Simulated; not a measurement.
# Optical spectrum of Zn2SeS (model structure), level by level, part 2 of 2

How far do the settings move the optical read-outs of Zn2SeS (model structure)? The cell was made here by substitution or stacking, whether or not such a phase is known.

DFT, PBE, plane-wave PAW, default files, scalar-relativistic, independent-particle optical response without local fields.

So far. Step 4 (Spin-orbit coupling): The static polarisability stays at 2.57 Å, the least direct gap goes from 2.42 to 2.34 eV, the onset goes from 2.71 to 2.68 eV and the strongest peak stays at 6.12 eV, at 9.5 times the base run's time. Step 5 (Uniaxial strain, x +6.0 %): The static polarisability goes from 2.57 to 2.68 Å, the least direct gap goes from 2.42 to 2.08 eV, the onset goes from 2.71 to 2.66 eV and the strongest peak goes from 6.12 to 6.67 eV, at 2.0 times the base run's time.

## Step 7: Functional LDA

The cell stays as it is, so only the potential changes with the functional.

This step: DFT, LDA, plane-wave PAW, default files, scalar-relativistic, independent-particle optical response without local fields.

input.yaml

```yaml
crystal:
  lattice:
    - [4.0456670151, 0.0, 0.0]
    - [0.0, 4.0456670151, 0.0]
    - [0.0, 0.0, 29.6132246298]
  atoms:
    - { symbol: Se, position: [0.0, 0.0, 0.2711989188] }
    - { symbol: Zn, position: [0.0, 0.5, 0.3221115148] }
    - { symbol: Zn, position: [0.5, 0.0, 0.3221115148] }
    - { symbol: S, position: [0.5, 0.5, 0.3671139347] }
  periodic: [true, true, false]
kpoints:
  mp_grid: { grid: [7, 7, 1] }
scf:
  occupations: { method: fixed }
hamiltonian:
  xc: lda
  pseudopotentials: { kind: paw }
output:
  optics:
    e_range: [0, 20]
    de: 0.05
    sigma: 0.15
    nscf_kmesh: { grid: [12, 12, 1] }
    bands: { spectra_wanted_up_to: 20 }
```

On the command line:

```bash
dft run input.yaml --threads 4 --pin off --max-ram 8192MiB --backend cpu --events-out ev --progress --plain --runs-dir out
```

Numbers of over 12 decimals in the logs are rounded to 6 here.

Output:

```text
[...]
Crystal: 4 atoms, lattice volume = 484.692 Å³
Basis set: ecut = 420 eV, 9507 PW (Γ)
Bands: 28, of which v1, the nominal top of the filled ones, is band 23 counted from 1 (22 counted from 0)
[...]
k-points: 10 of 49
[...]
SCF 1 converged in 12 iterations: F = -12747.079813 eV  dr2 = 3.37e-12
[...]
SCF converged after 12 iterations
Free energy (F): -12747.079813 eV
[...]
Fermi energy:    -6.461306 eV
[...]
(head of the table of spectra)
# eps_inf(xx yy zz) = 2.161537 2.161537 1.891552
# eps_inf_bands = all
# eps_inf_summed_bands(xx yy zz) = 2.148738 2.148738 1.878659
# eps_inf_completed(xx yy zz) = 2.161537 2.161537 1.891552
# k_sum = mesh_cells
# eps2_relative_error = 0.0011
# eps_inf_relative_error = 0.0045
# f_sum_n_eff(xx yy zz) = 18.584612 18.584612 18.531998 of n_electrons = 46.000000
# f_sum_n_eff_momentum_only(xx yy zz) = 18.411709 18.411709 18.387565
# n_bands = 149
# n_bands_set_by = photon_energy
# valid_up_to_ev = 27.317849
# evaluated_top_ev = 77.550000
# all_electron_strengths = true
# band_completion = completed
# lanczos_steps = 5
# wanted_up_to_ev = 20.000000
# change_inside_cells = 0.0002 (estimated)
```

Run time: 85 s. Hardware: 4 threads of Intel Xeon Platinum 8488C (Sapphire Rapids), shared host; peak memory 2.4 GiB; 5.5 min of CPU time.

This step gave:

| Property | Result |
| --- | --- |
| static polarisability along x | 2.737 Å |
| onset (0.5 % absorbance, or the direct gap if higher) | 2.545 eV |
| strongest absorbance peak | 6.041 eV |
| peak absorbance | 21.23 % |
| least direct gap on the mesh | 2.219 eV |
| bands summed | 149 |
| spectra valid up to | 27.32 eV |
| program's estimate of the k-sum error in Im epsilon | 0.11 % |
| electrons in the f-sum | 18.58 |

The absorbance of the free sheet has structure finer than the step of the table below, so its rows give means over 1 eV, whole bins alone (the curve runs from 0 to 20 eV). Peaks (eV: height): base run 4.8: 14.7, 6.1: 20.8, 7.0: 18.8; functional LDA 4.5: 14.9, 6.0: 21.2.

The runs together. The absorbance of the free sheet by photon energy; means over each step:

| photon energy (eV) | base run (%) | functional LDA (%) |
| --- | --- | --- |
| 1 | 0 | 0 |
| 2 | 0.0100 | 0.0379 |
| 3 | 1.74 | 2.38 |
| 4 | 7.68 | 9.50 |
| 5 | 10.6 | 9.56 |
| 6 | 15.3 | 16.3 |
| 7 | 16.0 | 15.1 |
| 8 | 9.39 | 8.78 |
| 9 | 6.37 | 5.98 |
| 10 | 4.26 | 4.00 |
| 11 | 3.36 | 3.23 |
| 12 | 3.13 | 3.03 |
| 13 | 3.02 | 2.95 |
| 14 | 2.21 | 2.17 |
| 15 | 2.22 | 2.17 |
| 16 | 2.44 | 2.36 |
| 17 | 1.97 | 1.93 |
| 18 | 2.01 | 1.94 |
| 19 | 1.86 | 1.86 |

The static polarisability goes from 2.57 to 2.74 Å, the least direct gap goes from 2.42 to 2.22 eV, the onset goes from 2.71 to 2.54 eV and the strongest peak goes from 6.12 to 6.04 eV, at about the same cost.

## Step 8: Sum at the mesh points, 12×12×1

How good is the plain sum over mesh points?

This step: DFT, PBE, plane-wave PAW, default files, scalar-relativistic, independent-particle optical response without local fields.

Changes to input.yaml since step 7:

```diff
@@ -16,3 +16,3 @@
 hamiltonian:
-  xc: lda
+  xc: pbe
   pseudopotentials: { kind: paw }
@@ -24,2 +24,3 @@
     nscf_kmesh: { grid: [12, 12, 1] }
+    kdotp_interpolation: "off"
     bands: { spectra_wanted_up_to: 20 }
```

Output:

```text
[...]
Crystal: 4 atoms, lattice volume = 484.692 Å³
Basis set: ecut = 420 eV, 9507 PW (Γ)
Bands: 28, of which v1, the nominal top of the filled ones, is band 23 counted from 1 (22 counted from 0)
[...]
k-points: 10 of 49
[...]
SCF 1 converged in 11 iterations: F = -13011.451629 eV  dr2 = 1.76e-12
[...]
SCF converged after 11 iterations
Free energy (F): -13011.451629 eV
[...]
Fermi energy:    -6.260320 eV
[...]
(head of the table of spectra)
# eps_inf(xx yy zz) = 2.091391 2.091391 1.864764
# eps_inf_bands = all
# eps_inf_summed_bands(xx yy zz) = 2.078659 2.078659 1.851918
# eps_inf_completed(xx yy zz) = 2.091391 2.091391 1.864764
# k_sum = mesh_points (output.optics.kdotp_interpolation: off)
# eps_inf_relative_error = 0.0009
# f_sum_n_eff(xx yy zz) = 18.587296 18.587296 18.528553 of n_electrons = 46.000000
# f_sum_n_eff_momentum_only(xx yy zz) = 18.356957 18.356957 18.324864
# n_bands = 150
# n_bands_set_by = photon_energy
# valid_up_to_ev = 27.401760
# evaluated_top_ev = 77.000000
# all_electron_strengths = true
# band_completion = completed
# lanczos_steps = 5
# wanted_up_to_ev = 20.000000
```

It took 63 s on 4 threads; peak memory 2.3 GiB; 4 min of CPU time.

This step gave:

```
static polarisability along x : 2.572 Å
least direct gap on the mesh  : 2.421 eV
bands summed                  : 150
spectra valid up to           : 27.40 eV
electrons in the f-sum        : 18.59
```

The sum runs over mesh points 0.13 Å⁻¹ apart with no interpolation, so peaks are partly noise of the mesh and static values carry its error.

The absorbance of the free sheet has structure finer than the step of the table below, so its rows give means over 0.5 eV, whole bins alone (the curve runs from 0 to 20 eV). Peaks (eV: height): base run 4.75: 14.7, 6.10: 20.8, 7.00: 18.8; sum at the mesh points, 12×12×1 4.55: 14.3, 6.20: 21.6.

The runs together. The absorbance of the free sheet by photon energy; means over each step:

| photon energy (eV) | base run (%) | sum at the mesh points, 12×12×1 (%) |
| --- | --- | --- |
| 2.0 | 5.3e-4 | 0.00133 |
| 2.5 | 0.152 | 0.188 |
| 3.0 | 1.93 | 1.81 |
| 3.5 | 3.41 | 3.53 |
| 4.0 | 8.09 | 7.77 |
| 4.5 | 12.1 | 12.7 |
| 5.0 | 10.8 | 10.3 |
| 5.5 | 7.76 | 8.31 |
| 6.0 | 17.7 | 17.0 |
| 6.5 | 17.1 | 17.4 |
| 7.0 | 17.2 | 16.5 |
| 7.5 | 11.8 | 12.8 |
| 8.0 | 8.97 | 8.42 |
| 8.5 | 8.59 | 8.76 |
| 9.0 | 6.15 | 5.98 |
| 9.5 | 4.73 | 4.88 |
| 10.0 | 4.42 | 4.52 |
| 10.5 | 3.62 | 3.30 |
| 11.0 | 3.32 | 3.54 |
| 11.5 | 3.07 | 2.99 |
| 12.0 | 2.93 | 2.84 |
| 12.5 | 3.76 | 3.92 |
| 13.0 | 2.98 | 2.88 |
| 13.5 | 2.34 | 2.34 |
| 14.0 | 2.20 | 2.23 |
| 14.5 | 2.11 | 2.17 |
| 15.0 | 2.28 | 2.20 |
| 15.5 | 2.21 | 2.19 |
| 16.0 | 2.48 | 2.51 |
| 16.5 | 2.42 | 2.46 |
| 17.0 | 1.87 | 1.79 |
| 17.5 | 1.99 | 2.00 |
| 18.0 | 1.98 | 2.03 |
| 18.5 | 1.95 | 1.95 |
| 19.0 | 1.86 | 1.81 |
| 19.5 | 1.74 | 1.73 |

The static polarisability stays at 2.57 Å and the least direct gap stays at 2.42 eV, in 74 % of the base run's time.

## Step 9: Cost and result

Missteps, static runs and runs along another axis are left out of this table.

Times are for 4 threads of Intel Xeon Platinum 8488C (Sapphire Rapids), shared host. The series side by side:

| no. | run | static polarisability along x (Å) | least direct gap on the mesh (eV) | time | memory (GiB) |
| --- | --- | --- | --- | --- | --- |
| 1 | spectrum | 2.571 | 2.421 | 85 s | 2.4 |
| 2 | spin-orbit coupling | 2.574 | 2.338 | 13 min | 6.6 |
| 3 | uniaxial strain, x +6.0 % | 2.685 | 2.081 | 2.9 min | 3.0 |
| 4 | functional LDA | 2.737 | 2.219 | 85 s | 2.4 |
| 5 | sum at the mesh points, 12×12×1 (k not converged) | 2.572 | 2.421 | 63 s | 2.3 |

## Step 10: Results

| Quantity | Value |
| --- | --- |
| static polarisability along x | 2.57 Å |
| onset (0.5 % absorbance, or the direct gap if higher) | 2.71 eV |
| strongest absorbance peak | 6.12 eV |
| peak absorbance | 20.8 % |

The static polarisability, missteps apart, moves most in “functional LDA” (+6 %) and “uniaxial strain, x +6.0 %” (+4 %). It changes by under 1 % in “spin-orbit coupling” and “sum at the mesh points, 12×12×1”. In the base run the highest peak of the absorbance is 20.8 % of normally incident light, at 6.12 eV (E ∥ x, up to 20 eV). Across the runs of step 9 the static polarisability along x runs from 2.57 Å (spectrum) to 2.74 Å (functional LDA), while the wall time spans a factor of 13. Excitons and phonon-assisted transitions are missing, and so are local fields; PBE gaps are as a rule too small, which pulls the onset down and the polarisability up. In the base run ε includes the program's bounded estimate of what the bands above those summed add. In the base run the cell is 29.6 Å high, and the in-plane polarisability is (ε − 1) times that height over 4π; a run in another cell uses its own height.

[Logs are printed without paths, hosts, clocks, repeated set-up lines and the standing remarks that a program may print on its own settings, such as how far it seeks lower states.]

[Hosts, paths, dates, database ids (printed as entryN), source tags and the programs' standing remarks are cut or masked in the printed files.]
